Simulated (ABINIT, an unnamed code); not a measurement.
# KF (Carobbiite): elastic constants by linear response

Wanted: the second derivatives of the energy of KF (Carobbiite) by strain, field and displacement.

Method: DFT LDA, scalar-relativistic, plane waves, PseudoDojo norm-conserving pseudopotentials, in ABINIT 10.8.3.

## (1) Set-up

The structure is cubic, space group Fm-3m (No. 225). The conventional cell has a = 5.344 Å, b = 5.344 Å, c = 5.344 Å, α = 90.00°, β = 90.00°, γ = 90.00°. Nearest to K lie 6 F at 2.67 Å. Nearest to F lie 6 K at 2.67 Å. Farther neighbours and most contacts between anions are not listed.

## (2) A probe with smearing

A first run with smearing and empty bands tells whether the crystal has a gap, which decides between fixed occupations and smearing later on.

Contents of probe.abi:

```
# ground state
tolvrs 1.0d-08
prtden 1
prtwf 1

# basis, mesh and filling
ecut 42.0
ecutsm 3.0
ngkpt 6 6 6
nshiftk 1
shiftk 0.0 0.0 0.0
istwfk *1
occopt 7
tsmear 0.005
nband 14
nstep 100
diemac 9.0
prtebands 0
prtgsr 0

# cell and atoms
acell 3*1.0 Angstrom
rprim 
    -2.67185 0.0 2.67185
    0.0 2.67185 2.67185
    -2.67185 2.67185 0.0
ntypat 2
znucl 19 9
natom 2
typat 1 2
xred 
    0.0 0.0 0.0
    0.5 0.5 0.5
pp_dirpath "./pseudo"
pseudos "K.upf, F.upf"
```

Run with:

```console
OMP_NUM_THREADS=1 mpirun -n 2 abinit probe.abi > probe.log
```

Numbers of over 12 decimals in the logs are rounded to 6 here.

probe.abo, the main output file:

```text
[banners, grids, parts of the stress and lines that vanish by symmetry left out]
- input  file    -> probe.abi
- output file    -> probe.abo
- root for input  files -> probei
[...]
Symmetries : space group Fm -3 m (#225); Bravais cF (face-center cubic)
[...]
mpw =        3383          nfft =       91125          nkpt =          16
[...]
== DATASET  1 ==================================================================
[...]
cutoff_energies: {ecut:  42.0, pawecutdg:  -1.0, }
[...]
ETOT  1  -54.516481318672    -5.452E+01 9.087E-02 5.838E+02
 ETOT  2  -54.461514521143     5.497E-02 2.091E-02 7.514E+02
 ETOT  3  -54.608513294390    -1.470E-01 4.388E-03 3.928E+01
 ETOT  4  -54.614723502747    -6.210E-03 2.475E-03 2.896E-02
 ETOT  5  -54.614729660426    -6.158E-06 4.875E-04 1.525E-02
 ETOT  6  -54.614731767166    -2.107E-06 1.284E-04 7.513E-04
 ETOT  7  -54.614731869206    -1.020E-07 8.211E-05 1.025E-06
 ETOT  8  -54.614731869376    -1.700E-10 2.375E-05 2.012E-07
 ETOT  9  -54.614731869390    -1.386E-11 1.788E-05 8.814E-10
 At SCF step    9       vres2   =  8.81E-10 < tolvrs=  1.00E-08 =>converged.
[...]
sigma(1 1)=  1.21155202E-04  sigma(3 2)=  0.00000000E+00
  sigma(2 2)=  1.21155202E-04  sigma(3 1)=  0.00000000E+00
  sigma(3 3)=  1.21155202E-04  sigma(2 1)=  0.00000000E+00
[...]
convergence: {deltae: -1.386E-11, res2:  8.814E-10, residm:  1.788E-05, diffor: null, }
etotal    :  -5.46147319E+01
[...]
sigma(1 1)=  1.21155202E-04  sigma(3 2)=  0.00000000E+00
  sigma(2 2)=  1.21155202E-04  sigma(3 1)=  0.00000000E+00
  sigma(3 3)=  1.21155202E-04  sigma(2 1)=  0.00000000E+00
[...]
- sigma(1 1)=  3.56450912E+00  sigma(3 2)=  0.00000000E+00
- sigma(2 2)=  3.56450912E+00  sigma(3 1)=  0.00000000E+00
- sigma(3 3)=  3.56450912E+00  sigma(2 1)=  0.00000000E+00
[...]
fcart     -0.0000000000E+00 -0.0000000000E+00 -0.0000000000E+00
           strten      1.2115520229E-04  1.2115520229E-04  1.2115520229E-04
================================================================================

[key lines of the parts left out:]
pressure_GPa:  -3.5645E+00
```

Elapsed: 13 s, on 2 MPI ranks of Arm Neoverse V2, shared host.

Numbers from this step:

- volume per atom: 19.07 Å³
- pressure: -3.565 GPa
- gap on the k-mesh: 5.821 eV

A gap of 5.8 eV opens on this mesh, so the crystal is taken as an insulator.

## (3) Relaxing the cell and atoms

The harmonic expansion needs vanishing forces, and a free crystal bears no stress, so cell and atoms are brought to rest. Stress is more sensitive to the basis than forces are: the last 3 Ha under the cutoff are smoothed with ecutsm.

Contents of relax.abi:

```
# relaxation
ionmov 2
optcell 2
dilatmx 1.08
ntime 40
tolmxf 1.0d-05
tolvrs 1.0d-14
prtwf 0
prtden 0
chksymtnons 0

# basis, mesh and filling
ecut 42.0
ecutsm 3.0
ngkpt 6 6 6
nshiftk 1
shiftk 0.0 0.0 0.0
istwfk *1
occopt 1
nband 8
nstep 100
diemac 9.0
prtebands 0
prtgsr 0

# cell and atoms
acell 3*1.0 Angstrom
rprim 
    -2.67185 0.0 2.67185
    0.0 2.67185 2.67185
    -2.67185 2.67185 0.0
ntypat 2
znucl 19 9
natom 2
typat 1 2
xred 
    0.0 0.0 0.0
    0.5 0.5 0.5
pp_dirpath "./pseudo"
pseudos "K.upf, F.upf"
```

Run with:

```console
OMP_NUM_THREADS=1 mpirun -n 2 abinit relax.abi > relax.log
```

relax.abo, the main output file:

```text
[banners, grids, parts of the stress and lines that vanish by symmetry left out]
- input  file    -> relax.abi
- output file    -> relax.abo
- root for input  files -> relaxi
[...]
Symmetries : space group Fm -3 m (#225); Bravais cF (face-center cubic)
[...]
mpw =        4279          nfft =      110592          nkpt =          16
[...]
== DATASET  1 ==================================================================
[...]
cutoff_energies: {ecut:  42.0, pawecutdg:  -1.0, }
[...]
ETOT  1  -54.496922262279    -5.450E+01 3.415E-01 3.921E+02
 ETOT  2  -54.580636199961    -8.371E-02 9.071E-04 1.736E+02
 ETOT  3  -54.607850519909    -2.721E-02 4.639E-04 5.638E+01
 ETOT  4  -54.613742738250    -5.892E-03 8.374E-05 8.513E+00
 ETOT  5  -54.614730491420    -9.878E-04 6.008E-06 5.321E-03
[...]
At SCF step   14       vres2   =  8.39E-17 < tolvrs=  1.00E-14 =>converged.
[...]
sigma(1 1)=  1.21156172E-04  sigma(3 2)=  0.00000000E+00
  sigma(2 2)=  1.21156172E-04  sigma(3 1)=  0.00000000E+00
  sigma(3 3)=  1.21156172E-04  sigma(2 1)=  0.00000000E+00
[...]
convergence: {deltae:  3.560E-12, res2:  8.388E-17, residm:  3.974E-20, diffor: null, }
etotal    :  -5.46147319E+01
[...]
ETOT  1  -54.612736589328    -5.461E+01 4.735E-04 1.767E+01
[...]
At SCF step   12       vres2   =  2.62E-15 < tolvrs=  1.00E-14 =>converged.
[...]
sigma(1 1)=  1.11671735E-04  sigma(3 2)=  0.00000000E+00
  sigma(2 2)=  1.11671735E-04  sigma(3 1)=  0.00000000E+00
  sigma(3 3)=  1.11671735E-04  sigma(2 1)=  0.00000000E+00
[...]
convergence: {deltae: -3.759E-12, res2:  2.622E-15, residm:  8.538E-20, diffor: null, }
etotal    :  -5.46150576E+01
[...]
ETOT  1  -54.460050801342    -5.446E+01 1.438E-02 1.410E+03
[...]
At SCF step   14       vres2   =  7.83E-15 < tolvrs=  1.00E-14 =>converged.
[...]
sigma(1 1)= -3.16230949E-05  sigma(3 2)=  0.00000000E+00
  sigma(2 2)= -3.16230949E-05  sigma(3 1)=  0.00000000E+00
  sigma(3 3)= -3.16230949E-05  sigma(2 1)=  0.00000000E+00
[...]
convergence: {deltae: -3.219E-12, res2:  7.827E-15, residm:  7.070E-20, diffor: null, }
etotal    :  -5.46164036E+01
[...]
ETOT  1  -54.605184563007    -5.461E+01 5.431E-07 8.938E+01
[...]
At SCF step   11       vres2   =  5.92E-15 < tolvrs=  1.00E-14 =>converged.
[...]
sigma(1 1)=  5.03965000E-06  sigma(3 2)=  0.00000000E+00
  sigma(2 2)=  5.03965000E-06  sigma(3 1)=  0.00000000E+00
  sigma(3 3)=  5.03965000E-06  sigma(2 1)=  0.00000000E+00
[...]
convergence: {deltae: -8.100E-13, res2:  5.921E-15, residm:  3.119E-18, diffor: null, }
etotal    :  -5.46164732E+01
[...]
ETOT  1  -54.616279542407    -5.462E+01 1.185E-06 1.587E+00
[...]
At SCF step   10       vres2   =  3.25E-15 < tolvrs=  1.00E-14 =>converged.
[...]
sigma(1 1)=  1.69550588E-07  sigma(3 2)=  0.00000000E+00
  sigma(2 2)=  1.69550588E-07  sigma(3 1)=  0.00000000E+00
  sigma(3 3)=  1.69550588E-07  sigma(2 1)=  0.00000000E+00
[...]
convergence: {deltae:  3.091E-12, res2:  3.253E-15, residm:  1.953E-18, diffor: null, }
etotal    :  -5.46164752E+01
[...]
ETOT  1  -54.616474987332    -5.462E+01 1.784E-10 1.933E-03
[...]
ETOT  8  -54.616475226298     9.948E-14 5.902E-18 5.001E-14
 ETOT  9  -54.616475226297     1.371E-12 4.545E-20 2.773E-16
 At SCF step    9       vres2   =  2.77E-16 < tolvrs=  1.00E-14 =>converged.
[...]
sigma(1 1)= -9.62220799E-10  sigma(3 2)=  0.00000000E+00
  sigma(2 2)= -9.62220801E-10  sigma(3 1)=  0.00000000E+00
  sigma(3 3)= -9.62220801E-10  sigma(2 1)=  0.00000000E+00
[...]
convergence: {deltae:  1.371E-12, res2:  2.773E-16, residm:  4.545E-20, diffor: null, }
etotal    :  -5.46164752E+01
[...]
At Broyd/MD step   6, gradients are converged :
[...]
sigma(1 1)= -9.62220799E-10  sigma(3 2)=  0.00000000E+00
  sigma(2 2)= -9.62220801E-10  sigma(3 1)=  0.00000000E+00
  sigma(3 3)= -9.62220801E-10  sigma(2 1)=  0.00000000E+00
[...]
- sigma(1 1)= -2.83095133E-05  sigma(3 2)=  0.00000000E+00
- sigma(2 2)= -2.83095134E-05  sigma(3 1)=  0.00000000E+00
- sigma(3 3)= -2.83095134E-05  sigma(2 1)=  0.00000000E+00
[...]
fcart     -0.0000000000E+00 -0.0000000000E+00 -0.0000000000E+00
           strten     -9.6222079870E-10 -9.6222080130E-10 -9.6222080130E-10
================================================================================

[key lines of the parts left out:]
pressure_GPa:   2.8310E-05
Total energy (etotal) [Ha]= -5.46164752262971E+01
```

Run time: 47 s. Hardware: 2 MPI ranks.

Step by step:

| step | energy less that of the first step (eV) | largest force (eV/Å) | volume (Å³) |
| --- | --- | --- | --- |
| 1 | 0.0000 | 0.0000 | 38.15 |
| 2 | -0.0089 | 0.0000 | 37.73 |
| 3 | -0.0455 | 0.0000 | 33.63 |
| 4 | -0.0474 | 0.0000 | 34.43 |
| 5 | -0.0474 | 0.0000 | 34.32 |
| 6 | -0.0474 | 0.0000 | 34.31 |

```csv
"conventional cell, symmetrised",before,after,change
a (Å),5.344,5.158,-3.5 %
b (Å),5.344,5.158,-3.5 %
c (Å),5.344,5.158,-3.5 %
volume (Å³/atom),19.07,17.16,-10.1 %
```

Final coordinates:

```xyz
2
Lattice="-2.5791 0.0000 2.5791 0.0000 2.5791 2.5791 -2.5791 2.5791 0.0000" Properties=species:S:1:pos:R:3 pbc="T T T"
K     0.0000    0.0000    0.0000
F    -2.5791    2.5791    2.5791
```

This step gave:

```
volume per atom : 17.16 Å³
pressure        : 2.83e-5 GPa
```

The volume changes by -10.1 % in this run and stands -10.1 % from the first cell.

## (4) Ground state

The response is built on these wavefunctions, so the potential is converged far more tightly than an energy would need. ecutsm smooths the kinetic energy at the cutoff, which the strain response needs since the basis changes with the cell.

Contents of gs.abi:

```
# ground state
tolvrs 1.0d-16
prtden 1
prtwf 1

# basis, mesh and filling
ecut 42.0
ecutsm 3.0
ngkpt 8 8 8
nshiftk 1
shiftk 0.0 0.0 0.0
istwfk *1
occopt 1
nband 8
nstep 100
diemac 9.0
prtebands 0
prtgsr 0

# cell and atoms
acell 3*1.0 Angstrom
rprim 
    -2.579138471 0.0 2.579138471
    0.0 2.579138471 2.579138471
    -2.579138471 2.579138471 0.0
ntypat 2
znucl 19 9
natom 2
typat 1 2
xred 
    0.0 0.0 0.0
    0.5 0.5 0.5
pp_dirpath "./pseudo"
pseudos "K.upf, F.upf"
```

Run with:

```console
OMP_NUM_THREADS=1 mpirun -n 2 abinit gs.abi > gs.log
```

gs.abo, the main output file:

```text
[banners, grids, parts of the stress and lines that vanish by symmetry left out]
- input  file    -> gs.abi
- output file    -> gs.abo
- root for input  files -> gsi
[...]
Symmetries : space group Fm -3 m (#225); Bravais cF (face-center cubic)
[...]
mpw =        3032          nfft =       91125          nkpt =          29
[...]
== DATASET  1 ==================================================================
[...]
cutoff_energies: {ecut:  42.0, pawecutdg:  -1.0, }
[...]
ETOT  1  -54.521081236562    -5.452E+01 3.016E-01 3.284E+02
 ETOT  2  -54.588194628767    -6.711E-02 2.411E-04 1.325E+02
 ETOT  3  -54.610543556986    -2.235E-02 3.235E-04 4.164E+01
 ETOT  4  -54.615935847706    -5.392E-03 7.886E-05 3.845E+00
 ETOT  5  -54.616473417268    -5.376E-04 3.807E-06 6.205E-03
[...]
ETOT 14  -54.616475267940     1.819E-12 1.075E-19 6.640E-15
 ETOT 15  -54.616475267940    -6.253E-13 8.716E-21 3.742E-17
 At SCF step   15       vres2   =  3.74E-17 < tolvrs=  1.00E-16 =>converged.
[...]
sigma(1 1)= -3.54503452E-09  sigma(3 2)=  0.00000000E+00
  sigma(2 2)= -3.54503453E-09  sigma(3 1)=  0.00000000E+00
  sigma(3 3)= -3.54503452E-09  sigma(2 1)=  0.00000000E+00
[...]
convergence: {deltae: -6.253E-13, res2:  3.742E-17, residm:  8.716E-21, diffor: null, }
etotal    :  -5.46164753E+01
[...]
sigma(1 1)= -3.54503452E-09  sigma(3 2)=  0.00000000E+00
  sigma(2 2)= -3.54503453E-09  sigma(3 1)=  0.00000000E+00
  sigma(3 3)= -3.54503452E-09  sigma(2 1)=  0.00000000E+00
[...]
- sigma(1 1)= -1.04298517E-04  sigma(3 2)=  0.00000000E+00
- sigma(2 2)= -1.04298517E-04  sigma(3 1)=  0.00000000E+00
- sigma(3 3)= -1.04298517E-04  sigma(2 1)=  0.00000000E+00
[...]
fcart     -0.0000000000E+00 -0.0000000000E+00 -0.0000000000E+00
           strten     -3.5450345246E-09 -3.5450345255E-09 -3.5450345237E-09
================================================================================

[key lines of the parts left out:]
pressure_GPa:   1.0430E-04
```

Wall time 19 s (2 MPI ranks); 38 s of CPU time.

Numbers from this step:

```yaml
pressure: 1.04e-4 GPa
```

The cell stands at 1.0e-4 GPa, close enough for phonons.

## (5) Empty bands

Empty bands on the ground state's density check that the gap assumed so far is there in this cell.

Contents of gap.abi:

```
# empty bands on the ground state's density
iscf -2
getden_filepath "gso_DEN"
tolwfr 1.0d-12
nbdbuf 2
prtwf 0

# basis, mesh and filling
ecut 42.0
ecutsm 3.0
ngkpt 8 8 8
nshiftk 1
shiftk 0.0 0.0 0.0
istwfk *1
occopt 1
nband 12
nstep 100
diemac 9.0
prtebands 0
prtgsr 0

# cell and atoms
acell 3*1.0 Angstrom
rprim 
    -2.579138471 0.0 2.579138471
    0.0 2.579138471 2.579138471
    -2.579138471 2.579138471 0.0
ntypat 2
znucl 19 9
natom 2
typat 1 2
xred 
    0.0 0.0 0.0
    0.5 0.5 0.5
pp_dirpath "./pseudo"
pseudos "K.upf, F.upf"
```

Run with:

```console
OMP_NUM_THREADS=1 mpirun -n 2 abinit gap.abi > gap.log
```

gap.abo, the main output file:

```text
[banners, grids, parts of the stress and lines that vanish by symmetry left out]
- input  file    -> gap.abi
- output file    -> gap.abo
- root for input  files -> gapi
[...]
Symmetries : space group Fm -3 m (#225); Bravais cF (face-center cubic)
[...]
mpw =        3032          nfft =       91125          nkpt =          29
[...]
== DATASET  1 ==================================================================
[...]
cutoff_energies: {ecut:  42.0, pawecutdg:  -1.0, }
[...]
-outvars: echo values of variables after computation
            acell      1.8897261259E+00  1.8897261259E+00  1.8897261259E+00 Bohr
================================================================================
```

Elapsed: 14 s, on 2 MPI ranks; 29 s of CPU time.

Read from the output:

```
gap on the k-mesh : 6.396 eV
```

In this cell the gap on the mesh is 6.4 eV, direct, so fixed occupations hold.

[end of part 1 of 3]

[Host names and launcher messages were left out of these logs when they were recorded.]

[Logs are printed without paths, hosts, clocks, repeated set-up lines and the standing remarks that a program may print on its own settings, such as how far it seeks lower states.]

[Hosts, paths, dates, database ids (printed as entryN), source tags and the programs' standing remarks are cut or masked in the printed files.]
